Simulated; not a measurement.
# LiVSe2 (P-3m1): how robust is the cRPA U?

Aim: hold the target of a cRPA run on LiVSe2 (P-3m1) and move one thing at a time.

Program: an electronic-structure code. Level of theory: constrained RPA on LDA, plane waves, PAW. Results are calculated unless marked as measured.

Most raw output is cut from this account.

**1. The structure**

Symmetry: P-3m1, No. 164, trigonal system. Conventional cell: a = 3.534 Å, b = 3.534 Å, c = 6.459 Å, α = 90.00°, β = 90.00°, γ = 120.00°. Nearest to Li lie 6 Se at 2.67 Å. Nearest to V lie 6 Se at 2.54 Å. Se has 3 V at 2.54 Å and 3 Li at 2.67 Å nearest. Farther neighbours and most contacts between anions are not listed.

Coordinates:

```cif
data_structure
_symmetry_space_group_name_H-M 'P 1'
_symmetry_Int_Tables_number 1
_cell_length_a 3.5342
_cell_length_b 3.5342
_cell_length_c 6.4592
_cell_angle_alpha 90.000
_cell_angle_beta 90.000
_cell_angle_gamma 120.000
_cell_volume 69.87
loop_
_atom_site_label
_atom_site_type_symbol
_atom_site_fract_x
_atom_site_fract_y
_atom_site_fract_z
_atom_site_occupancy
Li1 Li 0.00000 0.00000 0.50000 1
V2 V 0.00000 0.00000 0.00000 1
Se3 Se 0.33333 0.66667 0.23327 1
Se4 Se 0.66667 0.33333 0.76673 1
```

The cell and positions are those that the Materials Project relaxed with its own functionals (PBE, PBE+U or r2SCAN), kept fixed. The default PAW set here is soft_2. Its files were made with PBE.

**2. Base: V t2g, bands v1 to c2, 6×6×4 mesh, medium accuracy**

Constrained RPA screens the interaction with every transition except those inside the target bands, which a later many-body model would treat itself.

input.yaml

```yaml
crystal:
  lattice:
    - [2.49907485, -1.0e-08, -2.49907488]
    - [-2.49907485, 2.49907488, 1.0e-08]
    - [3.72919722, 3.72919717, 3.72919717]
  atoms:
    - { symbol: Li, position: [0.0, 0.0, 0.5] }
    - { symbol: V, position: [0.0, 0.0, 0.0] }
    - { symbol: Se, position: [0.33333333, 0.66666667, 0.233269] }
    - { symbol: Se, position: [0.66666667, 0.33333333, 0.766731] }
kpoints:
  mp_grid: { grid: [12, 12, 4] }
hamiltonian:
  xc: lda
scf:
  occupations: { method: gaussian, width: 0.08 }
  n_extra_bands: 19
  max_iter: 150
output:
  crpa:
    kmesh: [6, 6, 4]
    target_bands: [v1, c2]
    projections: [{ species: V, l: d, shell: 3, orbitals: [dxz, dyz, dxy] }]
  local_orbitals:
    kmesh: [6, 6, 4]
    orbitals: [{ species: V, l: d, shell: 3, orbitals: [dxz, dyz, dxy] }]
    window: { bands: [v1, c2] }
    seedname: lo
```

The run is started by

```bash
> dft run input.yaml --threads 4 --pin off --max-ram 9216MiB --backend cpu --events-out ev --progress --plain --runs-dir out
```

The job ended after 4.5 min (4 threads of Arm Neoverse V1, shared host; peak memory 0.73 GiB; 18 min of CPU time).

This step gave:

- U: 1.794 eV
- U prime (inter-orbital): 1.117 eV
- J: 0.3265 eV
- bare V: 13.67 eV
- bare J: 0.4642 eV
- stated bound on U: 0.003493 eV
- U over bare V: 0.1313
- electrons in the window: 2
- head of the constrained inverse dielectric matrix: 0.07274
- least eigenvalue of the projection's overlap: 0.6366
- target functions: 3
- bands in the sums: 52
- r.m.s. miss of the model bands: 0.04719 eV
- width of the target bands: 1.908 eV
- weight of the projected orbitals in the window: 0.8621

On the V t2g shell, screening brings the on-site interaction from 13.7 eV down to U = 1.79 eV.

**3. Changed: 6×6×2 mesh**

input.yaml, the sections that differ from step 2:

```yaml
output:
  crpa:
    kmesh: [6, 6, 2]
    target_bands: [v1, c2]
    projections: [{ species: V, l: d, shell: 3, orbitals: [dxz, dyz, dxy] }]
# crystal, kpoints, hamiltonian, scf: as in step 2
```

Elapsed: 84 s, on 4 threads; peak memory 0.61 GiB; 5.4 min of CPU time.

This step gave:

```yaml
u: 1.800 eV
u_prime_inter_orbital: 1.122 eV
j: 0.3268 eV
bare_v: 13.69 eV
bare_j: 0.4642 eV
stated_bound_on_u: 0.003477 eV
u_over_bare_v: 0.1314
electrons_in_the_window: 2.000
head_of_the_constrained_inverse_dielectric_matrix: 0.06958
least_eigenvalue_of_the_projection_s_overlap: 0.6420
target_functions: 3
bands_in_the_sums: 52
width_of_the_target_bands: 1.908 eV
weight_of_the_projected_orbitals_in_the_window: 0.8621
```

On the V t2g shell, screening brings the on-site interaction from 13.7 eV down to U = 1.80 eV.

**4. Changed: 3×3×2 mesh**

Changes to input.yaml since step 3:

```diff
@@ -20,3 +20,3 @@
   crpa:
-    kmesh: [6, 6, 2]
+    kmesh: [3, 3, 2]
     target_bands: [v1, c2]
```

It took 15 s on 4 threads; peak memory 0.52 GiB.

This step gave:

```yaml
u: 1.699 eV
u_prime_inter_orbital: 0.9947 eV
j: 0.3408 eV
bare_v: 14.16 eV
bare_j: 0.4774 eV
stated_bound_on_u: 0.003657 eV
u_over_bare_v: 0.1199
electrons_in_the_window: 2.000
head_of_the_constrained_inverse_dielectric_matrix: 0.03161
least_eigenvalue_of_the_projection_s_overlap: 0.6935
target_functions: 3
bands_in_the_sums: 52
width_of_the_target_bands: 1.908 eV
weight_of_the_projected_orbitals_in_the_window: 0.8621
```

On the V t2g shell, screening brings the on-site interaction from 14.2 eV down to U = 1.70 eV.

**5. Changed: smooth pair densities**

Changes to input.yaml since step 4:

```diff
@@ -20,4 +20,5 @@
   crpa:
-    kmesh: [3, 3, 2]
+    kmesh: [6, 6, 4]
     target_bands: [v1, c2]
     projections: [{ species: V, l: d, shell: 3, orbitals: [dxz, dyz, dxy] }]
+    pair_densities: pseudo
```

It took 4.4 min on 4 threads; peak memory 0.66 GiB; 17 min of CPU time.

This step gave:

```
U                                                 : 1.810 eV
U prime (inter-orbital)                           : 1.113 eV
J                                                 : 0.3356 eV
bare V                                            : 13.67 eV
bare J                                            : 0.4642 eV
stated bound on U                                 : 0.004923 eV
U over bare V                                     : 0.1324
electrons in the window                           : 2
head of the constrained inverse dielectric matrix : 0.07276
least eigenvalue of the projection's overlap      : 0.6366
target functions                                  : 3
bands in the sums                                 : 52
width of the target bands                         : 1.908 eV
weight of the projected orbitals in the window    : 0.8621
```

On the V t2g shell, screening brings the on-site interaction from 13.7 eV down to U = 1.81 eV.

**6. Changed: sums over states**

Changes to input.yaml since step 5:

```diff
@@ -23,2 +23,4 @@
     projections: [{ species: V, l: d, shell: 3, orbitals: [dxz, dyz, dxy] }]
-    pair_densities: pseudo
+    accuracy: sum_over_states
+    n_empty_bands: 48
+    ecut_chi: 70
```

Run time: 28 s. Hardware: 4 threads; peak memory 0.7 GiB.

This variant gives U = 1.93 eV against 1.79 eV. It is a finite sum over empty states with no bound on its error and stays out of the table below.

**7. Changed: spin-orbit coupling, which the program doesn't serve**

This step: constrained RPA on LDA with spin-orbit coupling, plane waves, PAW.

Changes to input.yaml since step 6:

```diff
@@ -18,2 +18,5 @@
   max_iter: 150
+magnetization:
+  noncollinear: true
+  spin_orbit: true
 output:
@@ -23,4 +26 @@
     projections: [{ species: V, l: d, shell: 3, orbitals: [dxz, dyz, dxy] }]
-    accuracy: sum_over_states
-    n_empty_bands: 48
-    ecut_chi: 70
```

Elapsed: 0.03 s, on 4 threads; peak memory 0.033 GiB.

The program refused the input before any cycle.

The program's message: “Error: output.crpa with magnetization.noncollinear: true — the cRPA pipeline runs scalar-band solve channels only (unpolarised or collinear) — spinor oscillator elements are not implemented; use a col …”

The fault put into this input: spin-orbit coupling, which the program doesn't serve.

**8. Changed: potentials**

This step: constrained RPA on LDA, plane waves, PAW.

Changes to input.yaml since step 7:

```diff
@@ -14,2 +14,3 @@
   xc: lda
+  pseudopotentials: { kind: paw, source: dft }
 scf:
@@ -18,5 +19,2 @@
   max_iter: 150
-magnetization:
-  noncollinear: true
-  spin_orbit: true
 output:
```

The job ended after 12 min (4 threads; peak memory 1.3 GiB).

This step gave:

- U: 1.794 eV
- U prime (inter-orbital): 1.118 eV
- J: 0.3256 eV
- bare V: 13.66 eV
- bare J: 0.4640 eV
- stated bound on U: 0.005592 eV
- U over bare V: 0.1313
- electrons in the window: 2.000
- head of the constrained inverse dielectric matrix: 0.07289
- least eigenvalue of the projection's overlap: 0.6367
- target functions: 3
- bands in the sums: 52
- width of the target bands: 1.909 eV
- weight of the projected orbitals in the window: 0.8619

On the V t2g shell, screening brings the on-site interaction from 13.7 eV down to U = 1.79 eV.

**9. Side by side**

Times are wall times on 4 threads of Arm Neoverse V1, shared host, good to a factor of about two.

```
                  run  bare V (eV)  U (eV)  J (eV)  bound on U (eV)  width (eV)     time
        target window        13.67   1.794   0.327           0.0035        1.91  4.5 min
           6×6×2 mesh        13.69   1.800   0.327           0.0035        1.91     84 s
           3×3×2 mesh        14.16   1.699   0.341           0.0037        1.91     15 s
smooth pair densities        13.67   1.810   0.336           0.0049        1.91  4.4 min
           potentials        13.66   1.794   0.326           0.0056        1.91   12 min
```

**10. What came out**

| Quantity | Value |
| --- | --- |
| target window | U 1.79 eV, J 0.33 eV |
| 6×6×2 mesh | U 1.80 eV, J 0.33 eV |
| 3×3×2 mesh | U 1.70 eV, J 0.34 eV |
| smooth pair densities | U 1.81 eV, J 0.34 eV |
| potentials | U 1.79 eV, J 0.33 eV |

What this shows: 6×6×2 mesh moves U by +0.01 eV (within the solver's bounds, for the mean over orbitals) at 0.31 times the time. 3×3×2 mesh moves U by −0.10 eV at 0.057 times the time. Smooth pair densities moves U by +0.02 eV. Potentials moves U by −0.001 eV (within the solver's bounds, for the mean over orbitals) at 2.6 times the time. The printed bound covers the solver alone, not the mesh, and no denser mesh than the base was run. The parent state is non-magnetic and the interaction static (zero frequency); U depends on the window and the orbitals, so it belongs to this model alone.

[Paths, hosts, dates, memory and timing lines, banners, echoed tables and standing remarks are left out of the program output.]

[Logs are printed without paths, hosts, clocks, repeated set-up lines and the standing remarks that a program may print on its own settings, such as how far it seeks lower states.]

[Runs of the session that timed out or met a known fault of the program may be left out.]

[Hosts, paths, dates, database ids (printed as entryN), source tags and the programs' standing remarks are cut or masked in the printed files.]
